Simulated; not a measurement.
# CuRhO2 (R-3m): the host for defect calculations, part 3 of 3

Before any defect goes in: CuRhO2 (R-3m) at rest, and how it screens a charge.

Plane-wave PAW DFT, PBEsol; relaxation of the host's cell and atoms; PAW set soft_1 (the session's first sound run).

So far. Step 3 (Dielectric tensors of the host): The principal values of the electronic dielectric tensor are 11.17, 12.56 and 12.56. The principal values of the static dielectric tensor are 11.77, 14.32 and 14.32.

### 7. Defect free supercell relaxed from displaced atoms

This step: plane-wave PAW DFT, PBEsol; relaxation of the defect-free supercell from random displacements, a test of the host's stability; PAW set soft_1.

Contents of pristine.rattled/input.yaml:

```yaml
crystal:
  lattice:
    - [-3.0717162646, 5.3203686368, 0.0]
    - [-9.2151487939, 0.0, 0.0]
    - [-1.5358581323, 0.8867281061, 5.6383860374]
  atoms:
    - { symbol: Cu, position: [0.0, 0.0, 0.0] }
    - { symbol: Rh, position: [0.25, 0.1666666667, 0.5] }
    - { symbol: O, position: [0.0538222955, 0.0358815303, 0.6770662269] }
    - { symbol: O, position: [0.4461777045, 0.297451803, 0.3229337731] }
    - { symbol: Cu, position: [0.0, 0.3333333333, 0.0] }
    - { symbol: Rh, position: [0.25, 0.5, 0.5] }
    - { symbol: O, position: [0.0538222955, 0.3692148637, 0.6770662269] }
    - { symbol: O, position: [0.4461777045, 0.6307851363, 0.3229337731] }
    - { symbol: Cu, position: [0.0, 0.6666666667, 0.0] }
    - { symbol: Rh, position: [0.25, 0.8333333333, 0.5] }
    - { symbol: O, position: [0.0538222955, 0.702548197, 0.6770662269] }
    - { symbol: O, position: [0.4461777045, 0.9641184697, 0.3229337731] }
    - { symbol: Cu, position: [0.5, 0.0, 0.0] }
    - { symbol: Rh, position: [0.75, 0.1666666667, 0.5] }
    - { symbol: O, position: [0.5538222955, 0.0358815303, 0.6770662269] }
    - { symbol: O, position: [0.9461777045, 0.297451803, 0.3229337731] }
    - { symbol: Cu, position: [0.5, 0.3333333333, 0.0] }
    - { symbol: Rh, position: [0.75, 0.5, 0.5] }
    - { symbol: O, position: [0.5538222955, 0.3692148637, 0.6770662269] }
    - { symbol: O, position: [0.9461777045, 0.6307851363, 0.3229337731] }
    - { symbol: Cu, position: [0.5, 0.6666666667, 0.0] }
    - { symbol: Rh, position: [0.75, 0.8333333333, 0.5] }
    - { symbol: O, position: [0.5538222955, 0.702548197, 0.6770662269] }
    - { symbol: O, position: [0.9461777045, 0.9641184697, 0.3229337731] }
basis:
  ecutwfc: 420
  xc_grid: 2
hamiltonian:
  xc: pbesol
  pseudopotentials: { kind: paw, paw: { folder: soft_1 }, xc_functional: pbe }
kpoints:
  mp_grid: { grid: [1, 1, 1], shift: [0.25, 0.25, 0.25] }
scf:
  occupations: { method: fermi_dirac, width: 0.01 }
  max_iter: 80
output:
  forces: true
relax:
  f_tol: 0.01
  max_steps: 120
  random_displacement: { amplitude: 0.08, seed: 5466 }
checkpoint:
  write: "../pristine.rattled.run"
  compress: false
  write_wavefunctions: false
  write_every: 100000
```

The run is started by

```
$ dft run input.yaml --threads 8 --pin off --max-ram 15073MiB --backend cpu --events-out ev --progress --plain --runs-dir out
```

Numbers of over 12 decimals in the logs are rounded to 6 here.

Log:

```text
[...]
Crystal: 24 atoms, lattice volume = 276.439 Å³
Basis set: ecut = 420 eV, 5395 PW (Γ), exchange–correlation on 90×128×80 points (8 copies of the dense FFT grid, shifted against one another)
Bands: 173, of which v1, the nominal top of the filled ones, is band 144 counted from 1 (143 counted from 0)
Symmetry: 1 space group operations
k-points: 1
[...]
SCF iter   1: F=—  HF=-84290.981616 eV  |F-HF|=—  |Δ(HF+E_count)|=         —  Δρ=1.48e-1  dr2=9.42e1  ethr=3.10e-3  ⟨swp⟩=5.0  Hψ=511  notcnv=0  defer=7
[...]
SCF iter  12: F=-84279.113412 eV  HF=-84279.113413 eV  |F-HF|=2.44e-7  |Δ(HF+E_count)|=   6.51e-7  Δρ=1.07e-5  dr2=3.01e-7  ethr=8.68e-10  ⟨swp⟩=3.0  Hψ=465  notcnv=0
SCF 1 converged in 12 iterations: F = -84279.113412 eV  dr2 = 3.01e-7
[...]
relax step   1: F+E_penalty+E_count = -84279.11341230 eV  Δ(F+E_penalty+E_count) = +0.000e0 eV  max|allowed force component| = 2.593e0 eV/Å  Δτ_max = 0.0000 Å  (12 SCF iters, dr2 threshold 2.50e-6 eV, accepted)
[...]
relax step   2: F+E_penalty+E_count = -84280.20672062 eV  Δ(F+E_penalty+E_count) = -1.093e0 eV  max|allowed force component| = 1.343e0 eV/Å  Δτ_max = 0.0917 Å  (9 SCF iters, dr2 threshold 1.00e-4 eV, accepted)
relax step   3: F+E_penalty+E_count = -84280.55790991 eV  Δ(F+E_penalty+E_count) = -3.512e-1 eV  max|allowed force component| = 7.250e-2 eV/Å  Δτ_max = 0.0774 Å  (9 SCF iters, dr2 threshold 1.00e-4 eV, accepted)
relax step   4: F+E_penalty+E_count = -84280.51453078 eV  Δ(F+E_penalty+E_count) = +4.338e-2 eV  max|allowed force component| = 4.053e-1 eV/Å  Δτ_max = 0.0447 Å  (10 SCF iters, dr2 threshold 3.28e-7 eV, rejected (line search))
relax step   5: F+E_penalty+E_count = -84280.55993601 eV  Δ(F+E_penalty+E_count) = -2.026e-3 eV  max|allowed force component| = 2.010e-2 eV/Å  Δτ_max = 0.0134 Å  (11 SCF iters, accepted)
relax step   6: F+E_penalty+E_count = -84280.56030705 eV  Δ(F+E_penalty+E_count) = -3.710e-4 eV  max|allowed force component| = 1.411e-2 eV/Å  Δτ_max = 0.0132 Å  (10 SCF iters, accepted)
relax step   7: F+E_penalty+E_count = -84280.55928251 eV  Δ(F+E_penalty+E_count) = +1.025e-3 eV  max|allowed force component| = 5.144e-2 eV/Å  Δτ_max = 0.0053 Å  (8 SCF iters, rejected (line search))
SCF iter   1: F=—  HF=-84280.560554 eV  |F-HF|=—  |Δ(HF+E_count)|=         —  Δρ=4.76e-4  dr2=1.44e-4  ethr=7.83e-7  ⟨swp⟩=2.0  Hψ=307  notcnv=0  defer=25
[...]
SCF iter   7: F=-84280.560387 eV  HF=-84280.560387 eV  |F-HF|=4.66e-9  |Δ(HF+E_count)|=   2.77e-8  Δρ=3.19e-6  dr2=2.50e-8  ethr=3.47e-11  ⟨swp⟩=3.0  Hψ=465  notcnv=0
SCF 8 converged in 7 iterations: F = -84280.560387 eV  dr2 = 2.50e-8
relax step   8: F+E_penalty+E_count = -84280.56038722 eV  Δ(F+E_penalty+E_count) = -8.017e-5 eV  max|allowed force component| = 2.012e-3 eV/Å  Δτ_max = 0.0022 Å  (7 SCF iters, accepted)
SCF converged after 7 iterations
Free energy (F): -84280.560387 eV
[...]
Internal energy: -84280.560387 eV  (E = F + TS)
E sigma→0 (E₀):  -84280.560387 eV
Fermi energy:    13.052688 eV
[...]
--- Forces (eV/Å), atoms counted from 1 ---
  atom   1  Cu    -0.00076090     0.00132704    -0.00074334
  atom   2  Rh    -0.00201234     0.00198893     0.00121592
  atom   3  O      0.00006675    -0.00004318    -0.00083528
  atom   4  O     -0.00021666     0.00044569    -0.00079473
  atom   5  Cu    -0.00048274    -0.00017895    -0.00042172
  atom   6  Rh     0.00003047    -0.00078059    -0.00009958
  atom   7  O      0.00098880     0.00066582    -0.00033216
  atom   8  O     -0.00003849    -0.00009158     0.00050411
  atom   9  Cu     0.00127562     0.00058805     0.00014437
  atom  10  Rh     0.00164918    -0.00003233    -0.00187272
  atom  11  O     -0.00035040    -0.00057980     0.00059250
  atom  12  O     -0.00059922    -0.00052846     0.00094034
  atom  13  Cu     0.00065839    -0.00122601     0.00088984
  atom  14  Rh     0.00134352    -0.00173591    -0.00113118
  atom  15  O      0.00079284     0.00082469     0.00074901
  atom  16  O      0.00024811    -0.00083473     0.00104732
  atom  17  Cu    -0.00050397    -0.00050668     0.00000845
  atom  18  Rh     0.00036664     0.00138755    -0.00044927
  atom  19  O     -0.00041821     0.00055120    -0.00041273
  atom  20  O      0.00001776    -0.00061001     0.00042618
  atom  21  Cu    -0.00029853    -0.00010035     0.00099639
  atom  22  Rh    -0.00120584    -0.00096896     0.00118632
  atom  23  O     -0.00001479     0.00121088    -0.00098252
  atom  24  O     -0.00053595    -0.00077162    -0.00062781
  max |Σ_I F_I| component: 2.28e-6 eV/Å
--- Relaxed structure (8 steps of the walk, 6 accepted, 0 SCFs on fresh bases) ---
  F+E_penalty+E_count = -84280.56038722 eV   max|allowed force component| = 2.012e-3 eV/Å
  atoms:
    - { symbol: Cu, position: [-0.000800, 0.001060, -0.000735] }
    - { symbol: Rh, position: [0.249408, 0.167739, 0.499257] }
    - { symbol: O, position: [0.053319, 0.037391, 0.676520] }
    - { symbol: O, position: [0.445487, 0.298080, 0.322006] }
    - { symbol: Cu, position: [-0.000572, 0.334394, -0.000750] }
    - { symbol: Rh, position: [0.249426, 0.501072, 0.499259] }
    - { symbol: O, position: [0.053318, 0.370739, 0.676515] }
    - { symbol: O, position: [0.445501, 0.631421, 0.321977] }
    - { symbol: Cu, position: [-0.000595, 0.667850, -0.000748] }
    - { symbol: Rh, position: [0.249426, 0.834414, 0.499243] }
    - { symbol: O, position: [0.053365, 0.704069, 0.676508] }
    - { symbol: O, position: [0.445542, 0.964750, 0.321983] }
    - { symbol: Cu, position: [0.499643, 0.001087, -0.000763] }
    - { symbol: Rh, position: [0.749432, 0.167744, 0.499242] }
    - { symbol: O, position: [0.553346, 0.037416, 0.676498] }
    - { symbol: O, position: [0.945526, 0.298088, 0.321978] }
    - { symbol: Cu, position: [0.499478, 0.334342, -0.000741] }
    - { symbol: Rh, position: [0.749410, 0.501082, 0.499245] }
    - { symbol: O, position: [0.553346, 0.370721, 0.676512] }
    - { symbol: O, position: [0.945509, 0.631430, 0.321996] }
    - { symbol: Cu, position: [0.499382, 0.667717, -0.000761] }
    - { symbol: Rh, position: [0.749429, 0.834401, 0.499269] }
    - { symbol: O, position: [0.553309, 0.704065, 0.676514] }
    - { symbol: O, position: [0.945494, 0.964738, 0.322005] }
```

Wall time 5.1 s (8 threads of AMD EPYC 9B45 (Zen 5), shared host); peak memory 0.72 GiB.

Step by step:

```tsv
step	energy less that of the first step (eV)	largest force component (eV/Å)
1	0.0000	2.5935
2	-1.0933	1.3428
3	-1.4445	0.0725
4	-1.4011	0.4053
5	-1.4465	0.0201
6	-1.4469	0.0141
7	-1.4459	0.0514
8	-1.4470	0.0020
```

Relaxation steps 4, 7 were tried and not accepted.

The relaxation ends 60 meV an atom lower than the displaced start, with a largest force component of 0.0020 eV/Å.

### 8. What came out

- primitive cell vectors, lengths: 5.911, 5.911, 5.911 Å
- electronic dielectric constant: principal values (11.17, 12.56, 12.56)
- static dielectric constant: principal values (11.77, 14.32, 14.32)
- gap on the k-mesh of the response run (PBEsol): 0.69 eV
- supercell relaxed in its symmetry less the displaced and relaxed one: 0.000 eV
- energy an atom at one point at (¼, ¼, ¼) less that on the dense mesh: -0.005 eV

Step 7: The energy fell by 1.447 eV from the randomly displaced start; the atoms end within 0.005 Å of the sites as typed, once the mean shift is taken out. The displaced cell ends within 0.01 eV of the symmetric one relaxed in its symmetry, so no lower structure shows in this supercell. The k-mesh can miss the band edges, so this gap is an upper bound at this level. All at zero temperature.

[Logs are printed without paths, hosts, clocks, repeated set-up lines and the standing remarks that a program may print on its own settings, such as how far it seeks lower states.]

[Hosts, paths, dates, database ids (printed as entryN), source tags and the programs' standing remarks are cut or masked in the printed files.]

[Runs of the host that timed out are not shown.]

[For some hosts the program warned that the k-mesh of the response run may be too coarse for force constants and the static dielectric constant; such warnings are not always shown.]
